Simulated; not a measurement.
# Polarisability and absorbance of two-dimensional Ba2SrP2 (model structure)

A sheet has no bulk dielectric constant, so the results for Ba2SrP2 (model structure) are given per area. The cell was made here by substitution or stacking, whether or not such a phase is known.

Calculated with an electronic-structure code; DFT, PBE, plane-wave PAW, default files, scalar-relativistic, independent-particle optical response without local fields.

**1. The structure**

The cell holds 5 atoms: 2 Ba, 1 Sr and 2 P. Cell: a = 4.263 Å, b = 4.263 Å, c = 36.834 Å, α = 90.0°, β = 90.0°, γ = 120.0°. All N replaced by P in a single layer of Ba2SrN2. Vacuum lies along c. The height across the vacuum is the one that the program set for its solve, not the one typed.

**2. Relaxation**

Spectra hang on bond lengths, so the cell is first brought to its minimum.

This step: DFT, PBE, plane-wave PAW, default files, scalar-relativistic, relaxation.

The input, input.yaml:

```yaml
crystal:
  lattice:
    - [4.26264815, 0.0, 0.0]
    - [-2.13132408, 3.69156159, 0.0]
    - [0.0, 0.0, 22.00948249]
  atoms:
    - { symbol: Ba, position: [0.0, 0.0, 0.35194578] }
    - { symbol: Ba, position: [0.33333333, 0.66666667, 0.64805422] }
    - { symbol: Sr, position: [0.66666667, 0.33333333, 0.5] }
    - { symbol: P, position: [0.0, 0.0, 0.58364495] }
    - { symbol: P, position: [0.33333333, 0.66666667, 0.41635505] }
  periodic: [true, true, false]
kpoints:
  mp_grid: { grid: [7, 7, 1] }
scf:
  occupations: { method: fermi_dirac, width: 0.05 }
hamiltonian:
  xc: pbe
  pseudopotentials: { kind: paw }
output:
  forces: true
  stress: true
relax:
  f_tol: 0.02
  max_steps: 50
  cell: {}
```

Run with:

```console
$ dft run input.yaml --threads 4 --pin off --max-ram 8192MiB --backend cpu --events-out ev --progress --plain --runs-dir out
```

Numbers of over 12 decimals in the logs are rounded to 6 here.

The program printed:

```text
Warning: crystal.periodic: the lattice vector that does not repeat stood 0.000° off the slab's normal, 22.009 Å along it as the deck builds it. The run solves the slab on a vector along the normal, 36.834 Å long, with every atom where it was (on the deck's vector they left 15.49 Å outside them, and the widest stretch free of ions among them is 1.84 Å). A fractional position that the run reports is one of the run's ce [...]
crystal.periodic: the lattice vector that does not repeat stood 0.000° off the slab's normal, 22.009 Å along it as the deck builds it. The run solves the slab on a vector along the normal, 36.834 Å long, with every atom where it was (on the deck's vector they left 15.49 Å outside them, and the widest stretch free of ions among them is 1.84 Å). A fractional position that the run reports is one of the run's cell, which [...]
Engine: dft, x86_64-unknown-linux-gnu
Pseudopotentials: kind: paw
Pseudopotential: Ba, paw, valence charge 10, recommended cutoff 420 eV (normal), Ba.paw
Pseudopotential: Sr, paw, valence charge 10, recommended cutoff 420 eV (normal), Sr.paw
Pseudopotential: P, paw, valence charge 5, recommended cutoff 420 eV (normal), P.paw
Functional definition: PBE
  parameter kappa = 0.804
  parameter beta = 0.066725
  exchange = pbe_x(kappa = kappa, mu = beta*pi^2/3)
  correlation = pbe_c(beta = beta)
Crystal: 5 atoms, lattice volume = 579.620 Å³
Basis set: ecut = 420 eV, 11289 PW (Γ), exchange–correlation on 60×60×500 points (8 copies of the dense FFT grid, shifted against one another)
Bands: 25, of which v1, the nominal top of the filled ones, is band 20 counted from 1 (19 counted from 0)
Symmetry: 12 space group operations
Space group: P-3m1 (ITA 164), of the structure as read, at distance tolerance 8.3e-5 Å
k-points: 8 of 49
Non-local potential: Ba, projectors of the file, l = 0: 3, l = 1: 2, l = 2: 2, l = 3: 2
Non-local potential: Sr, projectors of the file, l = 0: 3, l = 1: 2, l = 2: 2
Non-local potential: P, projectors of the file, l = 0: 2, l = 1: 2, l = 2: 2
PAW form: soft (Blöchl's): semilocal exchange-correlation on the pseudo side does not see the compensation charge
PAW one-centre angular grid: Ba, 194 points (default); XC on 64 Gauss nodes
PAW one-centre angular grid: Sr, 110 points (default); XC on 64 Gauss nodes
PAW one-centre angular grid: P, 110 points (default); XC on 64 Gauss nodes
Initial density: superposition of atomic densities (neutral atoms: chi_scale 0, normalization atom), corrected by the library's trained network
Initial wavefunctions: pseudopotential atomic-orbital guess
Functional: x = pbe(κ = 0.804, μ = 0.219515), c = pbe(β = 0.066725)
SCF iter   1: F=—  HF=-16958.369206 eV  |F-HF|=—  |Δ(HF+E_count)|=         —  Δρ=1.83e-3  dr2=2.23e-1  ethr=1.77e-3  ⟨swp⟩=17.4  Hψ=1909  notcnv=0
preconditioner: auto → LDOS  [metal: Δε(μ)=0.145 eV  Ē_g=10.220 eV  σ=0.050 eV  W_gap=0.48  n_scr=50 (ndim 8)  ℏωp=9.0 eV  f_vac=0.677  D(μ)=0.67/eV (n_scr^D=4)  β→1.0]
SCF iter   2: F=—  HF=-16958.457823 eV  |F-HF|=—  |Δ(HF+E_count)|=   8.86e-2  Δρ=3.23e-3  dr2=9.00e-1  ethr=5.58e-4  ⟨swp⟩=5.2  Hψ=543  notcnv=0  defer=2  recentre
preconditioner: auto → Resta (q_TF=auto, 1.747 Å⁻¹)  ε∞=1.7  [insulator: Δε(μ)=0.497 eV  Ē_g=10.400 eV  σ=0.050 eV  W_gap=0.98  n_scr=50 (ndim 8)  ℏωp=9.0 eV  f_vac=0.694  D(μ)=0.04/eV (n_scr^D=0)  ε∞_Penn≈1.7  vacuum switching on, ρ_ref=7.8e-3 e/Å³  β→0.5]
SCF iter   3: F=—  HF=-16958.349252 eV  |F-HF|=—  |Δ(HF+E_count)|=   1.09e-1  Δρ=6.96e-4  dr2=2.26e-2  ethr=5.58e-4  ⟨swp⟩=4.6  Hψ=401  notcnv=0  defer=2
SCF iter   4: F=—  HF=-16958.350494 eV  |F-HF|=—  |Δ(HF+E_count)|=   1.24e-3  Δρ=1.84e-4  dr2=7.80e-4  ethr=5.66e-5  ⟨swp⟩=3.4  Hψ=355  notcnv=0  defer=2
SCF iter   5: F=—  HF=-16958.350682 eV  |F-HF|=—  |Δ(HF+E_count)|=   1.88e-4  Δρ=7.51e-5  dr2=1.20e-4  ethr=1.95e-6  ⟨swp⟩=3.1  Hψ=425  notcnv=0  defer=2
SCF iter   6: F=—  HF=-16958.350705 eV  |F-HF|=—  |Δ(HF+E_count)|=   2.29e-5  Δρ=4.33e-5  dr2=1.06e-4  ethr=3.01e-7  ⟨swp⟩=2.8  Hψ=376  notcnv=0  defer=2
SCF iter   7: F=—  HF=-16958.350700 eV  |F-HF|=—  |Δ(HF+E_count)|=   5.38e-6  Δρ=2.05e-5  dr2=2.45e-5  ethr=2.64e-7  ⟨swp⟩=1.5  Hψ=224  notcnv=0  defer=2
SCF iter   8: F=—  HF=-16958.350374 eV  |F-HF|=—  |Δ(HF+E_count)|=   3.26e-4  Δρ=5.20e-6  dr2=1.23e-6  ethr=6.14e-8  ⟨swp⟩=1.9  Hψ=280  notcnv=0  defer=2
SCF iter   9: F=-16958.350375 eV  HF=-16958.350375 eV  |F-HF|=7.79e-9  |Δ(HF+E_count)|=   2.87e-7  Δρ=1.27e-6  dr2=1.82e-8  ethr=2.50e-10  ⟨swp⟩=5.4  Hψ=1196  notcnv=0
SCF 1 converged in 9 iterations: F = -16958.350375 eV  dr2 = 1.82e-8
  greatest PAW one-centre occupation: 0.987 electrons in one spin orbital (limit 2), on the Sr atom at site 2 (counted from 0), in its partial waves of l = 0
relax step   1: F+E_penalty+E_count = -16958.35037453 eV  Δ(F+E_penalty+E_count) = +0.000e0 eV  max|allowed force component| = 1.346e0 eV/Å  Δτ_max = 0.0000 Å  P = +9.414 N/m  Ω = 579.620 Å³  fix = [c, alpha, beta]  reactions: c +0.000 N/m  (9 SCF iters, dr2 threshold 1.00e-7 eV, accepted)
Crystal: 5 atoms, lattice volume = 605.482 Å³
Basis set: ecut = 420 eV, 11913 PW (Γ), exchange–correlation on 60×60×500 points (8 copies of the dense FFT grid, shifted against one another)
Initial density: handed on by an earlier stage of this run
Initial wavefunctions: those handed on with the density
SCF iter   1: F=—  HF=-16959.087900 eV  |F-HF|=—  |Δ(HF+E_count)|=         —  Δρ=7.42e-3  dr2=4.02e0  ethr=3.10e-3  ⟨swp⟩=12.2  Hψ=1403  notcnv=0
preconditioner: auto → LDOS  [metal: Δε(μ)=0.016 eV  Ē_g=8.228 eV  σ=0.050 eV  W_gap=0.08  n_scr=50 (ndim 8)  ℏωp=8.0 eV  f_vac=0.670  D(μ)=5.61/eV (n_scr^D=14)  β→1.0]
SCF iter   2: F=—  HF=-16958.845474 eV  |F-HF|=—  |Δ(HF+E_count)|=   2.42e-1  Δρ=2.15e-3  dr2=7.57e-2  ethr=3.10e-3  ⟨swp⟩=4.6  Hψ=447  notcnv=0
SCF iter   3: F=—  HF=-16958.844569 eV  |F-HF|=—  |Δ(HF+E_count)|=   9.06e-4  Δρ=9.46e-4  dr2=1.91e-2  ethr=1.89e-4  ⟨swp⟩=4.6  Hψ=512  notcnv=0
SCF iter   4: F=—  HF=-16958.841943 eV  |F-HF|=—  |Δ(HF+E_count)|=   2.63e-3  Δρ=3.77e-4  dr2=8.09e-3  ethr=4.77e-5  ⟨swp⟩=2.9  Hψ=393  notcnv=0
SCF iter   5: F=—  HF=-16958.841022 eV  |F-HF|=—  |Δ(HF+E_count)|=   9.20e-4  Δρ=9.25e-5  dr2=3.38e-4  ethr=2.02e-5  ⟨swp⟩=2.1  Hψ=259  notcnv=0
SCF iter   6: F=—  HF=-16958.840723 eV  |F-HF|=—  |Δ(HF+E_count)|=   3.00e-4  Δρ=3.96e-5  dr2=7.46e-5  ethr=8.46e-7  ⟨swp⟩=2.4  Hψ=323  notcnv=0
SCF iter   7: F=—  HF=-16958.840731 eV  |F-HF|=—  |Δ(HF+E_count)|=   8.03e-6  Δρ=1.44e-5  dr2=1.18e-5  ethr=1.87e-7  ⟨swp⟩=2.2  Hψ=299  notcnv=0
[...]
Crystal: 5 atoms, lattice volume = 644.754 Å³
Basis set: ecut = 420 eV, 12609 PW (Γ), exchange–correlation on 60×60×500 points (8 copies of the dense FFT grid, shifted against one another)
iter 1 solved again at ethr=7.02e-5 eV; its pass at ethr=3.10e-3 eV (dr2=2.81e-2 eV) is discarded
SCF iter   1: F=—  HF=-16959.055872 eV  |F-HF|=—  |Δ(HF+E_count)|=         —  Δρ=1.78e-3  dr2=2.88e-2  ethr=7.02e-5  ⟨swp⟩=2.6  Hψ=1704  notcnv=0
preconditioner: auto → LDOS  [insulator: Δε(μ)=0.220 eV  Ē_g=8.591 eV  σ=0.050 eV  W_gap=0.56  n_scr=62 (ndim 8)  ℏωp=7.7 eV  f_vac=0.688  D(μ)=0.71/eV (n_scr^D=4)  ε∞_Penn≈1.8  β→1.0]
SCF iter   2: F=—  HF=-16959.063436 eV  |F-HF|=—  |Δ(HF+E_count)|=   7.56e-3  Δρ=8.26e-4  dr2=2.39e-2  ethr=7.02e-5  ⟨swp⟩=3.8  Hψ=465  notcnv=0
SCF iter   3: F=—  HF=-16959.059738 eV  |F-HF|=—  |Δ(HF+E_count)|=   3.70e-3  Δρ=4.33e-4  dr2=1.71e-2  ethr=5.97e-5  ⟨swp⟩=3.8  Hψ=436  notcnv=0
SCF iter   4: F=—  HF=-16959.058373 eV  |F-HF|=—  |Δ(HF+E_count)|=   1.37e-3  Δρ=1.89e-4  dr2=9.81e-4  ethr=4.27e-5  ⟨swp⟩=1.6  Hψ=227  notcnv=0
SCF iter   5: F=—  HF=-16959.058228 eV  |F-HF|=—  |Δ(HF+E_count)|=   1.44e-4  Δρ=4.37e-5  dr2=9.05e-5  ethr=2.45e-6  ⟨swp⟩=2.9  Hψ=380  notcnv=0
SCF iter   6: F=—  HF=-16959.057921 eV  |F-HF|=—  |Δ(HF+E_count)|=   3.07e-4  Δρ=9.36e-6  dr2=8.04e-6  ethr=2.26e-7  ⟨swp⟩=2.6  Hψ=335  notcnv=0
SCF iter   7: F=-16959.057921 eV  HF=-16959.057921 eV  |F-HF|=1.57e-7  |Δ(HF+E_count)|=   1.43e-7  Δρ=3.10e-6  dr2=3.87e-7  ethr=1.25e-9  ⟨swp⟩=6.2  Hψ=1195  notcnv=0
SCF 3 converged in 7 iterations: F = -16959.057921 eV  dr2 = 3.87e-7
relax step   3: F+E_penalty+E_count = -16959.05792119 eV  Δ(F+E_penalty+E_count) = -2.172e-1 eV  max|allowed force component| = 2.247e-1 eV/Å  Δτ_max = 0.0754 Å  P = +1.760 N/m  Ω = 644.754 Å³  energy of the carried Pulay correction = -5.931e-4 eV  fix = [c, alpha, beta]  reactions: c +0.000 N/m  (7 SCF iters, dr2 threshold 5.00e-7 eV, accepted)
[...]
relax step   4: F+E_penalty+E_count = -16959.15279491 eV  Δ(F+E_penalty+E_count) = -9.487e-2 eV  max|allowed force component| = 1.292e-1 eV/Å  Δτ_max = 0.1392 Å  P = +0.153 N/m  Ω = 693.163 Å³  energy of the carried Pulay correction = -9.948e-4 eV  fix = [c, alpha, beta]  reactions: c +0.000 N/m  (7 SCF iters, dr2 threshold 5.00e-7 eV, accepted)
[...]
relax step   5: F+E_penalty+E_count = -16959.15848024 eV  Δ(F+E_penalty+E_count) = -5.685e-3 eV  max|allowed force component| = 3.103e-2 eV/Å  Δτ_max = 0.0288 Å  P = -0.055 N/m  Ω = 701.700 Å³  energy of the carried Pulay correction = -1.063e-3 eV  fix = [c, alpha, beta]  reactions: c -0.000 N/m  (6 SCF iters, dr2 threshold 5.00e-7 eV, accepted)
[...]
relax step   6: F+E_penalty+E_count = -16959.15891958 eV  Δ(F+E_penalty+E_count) = -4.393e-4 eV  max|allowed force component| = 9.583e-3 eV/Å  Δτ_max = 0.0185 Å  P = -0.038 N/m  Ω = 703.940 Å³  energy of the carried Pulay correction = -1.080e-3 eV  fix = [c, alpha, beta]  reactions: c -0.000 N/m  (7 SCF iters, dr2 threshold 6.02e-8 eV, accepted)
Basis set: ecut = 420 eV, 13737 PW (Γ), exchange–correlation on 64×64×500 points (8 copies of the dense FFT grid, shifted against one another)
Initial wavefunctions: pseudopotential atomic-orbital guess (no wavefunctions were taken with the density)
iter 1 solved again at ethr=2.50e-7 eV; its pass at ethr=3.10e-3 eV (dr2=1.00e-4 eV) is discarded
SCF iter   1: F=—  HF=-16959.165904 eV  |F-HF|=—  |Δ(HF+E_count)|=         —  Δρ=8.52e-5  dr2=5.92e-6  ethr=2.50e-7  ⟨swp⟩=5.6  Hψ=2639  notcnv=0
preconditioner: auto → LDOS  [insulator: Δε(μ)=0.311 eV  Ē_g=8.611 eV  σ=0.050 eV  W_gap=0.76  n_scr=72 (ndim 8)  ℏωp=7.4 eV  f_vac=0.698  D(μ)=0.34/eV (n_scr^D=2)  ε∞_Penn≈1.7  β→1.0]
SCF iter   2: F=—  HF=-16959.165966 eV  |F-HF|=—  |Δ(HF+E_count)|=   6.25e-5  Δρ=5.08e-6  dr2=1.19e-7  ethr=1.48e-8  ⟨swp⟩=2.8  Hψ=400  notcnv=0
SCF iter   3: F=—  HF=-16959.165967 eV  |F-HF|=—  |Δ(HF+E_count)|=   1.08e-6  Δρ=1.37e-6  dr2=2.40e-8  ethr=2.97e-10  ⟨swp⟩=2.9  Hψ=424  notcnv=0
SCF iter   4: F=—  HF=-16959.165967 eV  |F-HF|=—  |Δ(HF+E_count)|=   1.09e-9  Δρ=4.11e-7  dr2=1.68e-9  ethr=6.00e-11  ⟨swp⟩=2.1  Hψ=335  notcnv=0
SCF iter   5: F=—  HF=-16959.165967 eV  |F-HF|=—  |Δ(HF+E_count)|=   1.66e-9  Δρ=7.08e-8  dr2=9.91e-11  ethr=4.19e-12  ⟨swp⟩=2.4  Hψ=364  notcnv=0
SCF iter   6: F=-16959.165967 eV  HF=-16959.165967 eV  |F-HF|=6.91e-11  |Δ(HF+E_count)|=  3.86e-10  Δρ=2.38e-8  dr2=7.52e-12  ethr=1.00e-12  ⟨swp⟩=9.1  Hψ=1279  notcnv=0
SCF 7 converged in 6 iterations: F = -16959.165967 eV  dr2 = 7.52e-12
relax step   7: F+E_penalty+E_count = -16959.16596723 eV  Δ(F+E_penalty+E_count) = -7.048e-3 eV  max|allowed force component| = 9.631e-3 eV/Å  Δτ_max = 0.0000 Å  P = +0.045 N/m  Ω = 703.940 Å³  fix = [c, alpha, beta]  reactions: c +0.000 N/m  stress off target by 4.54e-2 N/m on what of the cell is left free  SCF on the basis re-selected at this cell (its energy is not comparable with the rows above)  (6 SCF iters)
basis re-selected at this cell: Δ(F+E_penalty+E_count) = -7.048e-3 eV, ΔP = +0.084 N/m vs the last step (what re-selecting the basis moved, of the pressure what is left beyond the Pulay correction that the steps carried, after the strain that the cell walked since its last selection, with what the two solves' SCF thresholds leave and, on support functions, any second-order correction that the steps lacked; it is no measure of the basis error at this ecutwfc). The dense FFT grid was sized anew with the basis: this SCF ran on 32×32×250 points, the steps before it on 30×30×250, so part of this shift can come from that change (see relax.cell in the input reference). [rest of the remark cut]
SCF converged after 6 iterations
Free energy (F): -16959.165967 eV
Harris-Foulkes:  -16959.165967 eV  (|F-HF|=6.91e-11)
Internal energy: -16959.161679 eV  (E = F + TS)
E sigma→0 (E₀):  -16959.163823 eV
Entropy (-TS):   -0.004289 eV (-0.858 meV/atom)
Fermi energy:    -1.583744 eV
--- Per-component energies (eV) ---
  E_band       = -534.901115
  E_kinetic    = 720.519140
  E_local      = -49407.855286  (includes V_loc(G=0)·N_el)
  E_nonlocal   = 384.454082
  E_hartree    = 24224.877007
  E_xc         = -632.111761
  E_vxc        = -554.349678  (∫ρ·V_xc dr)
  E_paw        = -14285.218019  (= ΣΔE_a)
  E_vpaw       = -127.423123  (= ΣTr[D̂ρ^β])
  E_aug_tail   = 0.000001  (compensation charges beyond the density's cutoff)
  E_ewald      = 22036.173156
  E_smearing   = -0.004289  (= −TS)
  E_closure    = 0.000000  (closes the sum)
  Σ components = -16959.165967   (vs F -16959.165967, Δ=0.00e0)
--- Forces (eV/Å), atoms counted from 1 ---
  atom   1  Ba    -0.00000000     0.00000000     0.00963108
  atom   2  Ba     0.00000000    -0.00000000    -0.00963108
  atom   3  Sr    -0.00000000     0.00000000     0.00000000
  atom   4  P      0.00000000    -0.00000000     0.00703552
  atom   5  P     -0.00000000     0.00000000    -0.00703552
  max |Σ_I F_I| component: 2.60e-18 eV/Å
--- 2D stress c σ (N/m, compression-positive) ---
        0.045431       0.000000      -0.000000
        0.000000       0.045431       0.000000
       -0.000000       0.000000       0.000000
  P = ½ c Tr σ = 0.0454 N/m
--- Relaxed structure (6 steps of the walk, 6 accepted, 1 SCFs on fresh bases) ---
  F+E_penalty+E_count = -16959.16596723 eV   max|allowed force component| = 9.631e-3 eV/Å   (the final SCF, on the basis selected at the relaxed cell)
  cell:  # Å, volume = 703.9400 Å³
    - [4.697597, 3.181307777562386e-9, 0]
    - [-2.348799, 4.068239, 0]
    - [0, 0, 36.834387]
  atoms:
    - { symbol: Ba, position: [4.97302116611084e-19, -1.0853579250276223e-17, 0.211643] }
    - { symbol: Ba, position: [0.333333, 0.666667, 0.385882] }
    - { symbol: Sr, position: [0.666667, 0.333333, 0.298763] }
    - { symbol: P, position: [0, -1.1068280467644552e-17, 0.348927] }
    - { symbol: P, position: [0.333333, 0.666667, 0.248599] }
```

Elapsed: 14 s, on 4 threads of Intel Xeon Platinum 8488C (Sapphire Rapids), shared host; peak memory 1.1 GiB; 52 s of CPU time.

With the open boundary the program solves in a cell lengthened to 36.8 Å along the normal; volumes below are of that cell.

Relaxation path:

```
step  energy less that of the first step (eV)  largest force component (eV/Å)  volume (Å³)
   1                                   0.0000                          1.3462       579.62
   2                                  -0.4904                          0.4834       605.48
   3                                  -0.7075                          0.2247       644.75
   4                                  -0.8024                          0.1292       693.16
   5                                  -0.8081                          0.0310       701.70
   6                                  -0.8085                          0.0096       703.94
  7*                                  -0.8156                          0.0096       703.94
```

Relaxation steps marked * repeat the geometry before them on a plane-wave basis chosen anew for their cell, so energy and pressure can jump there.

The run keeps the 12 symmetry operations that it works with, so distortions that break them were not tested.

```
cell as run  before  after   change
      a (Å)   4.263  4.698  +10.2 %
      b (Å)   4.263  4.698  +10.2 %
```

The atoms that moved most (Å, along periodic axes as changes of fractional coordinates times the final cell, across vacuum about the mean position):

```
atom     dx     dy      dz  length
 Ba1  0.000  0.000   0.050   0.050
 Ba2  0.000  0.000  -0.050   0.050
  P4  0.000  0.000   0.007   0.007
  P5  0.000  0.000  -0.007   0.007
```

Final coordinates:

```xyz
5
Lattice="4.6976 0.0000 0.0000 -2.3488 4.0682 0.0000 0.0000 0.0000 36.8344" Properties=species:S:1:pos:R:3
Ba    0.0000    0.0000    7.7958
Ba    0.0000    2.7122   14.2137
Sr    2.3488    1.3561   11.0047
P     0.0000    0.0000   12.8525
P     0.0000    2.7122    9.1570
```

The relaxation ends with a largest force component of 0.0096 eV/Å.

(Part 1 of 2 ends here.)

[Logs are printed without paths, hosts, clocks, repeated set-up lines and the standing remarks that a program may print on its own settings, such as how far it seeks lower states.]

[Hosts, paths, dates, database ids (printed as entryN), source tags and the programs' standing remarks are cut or masked in the printed files.]
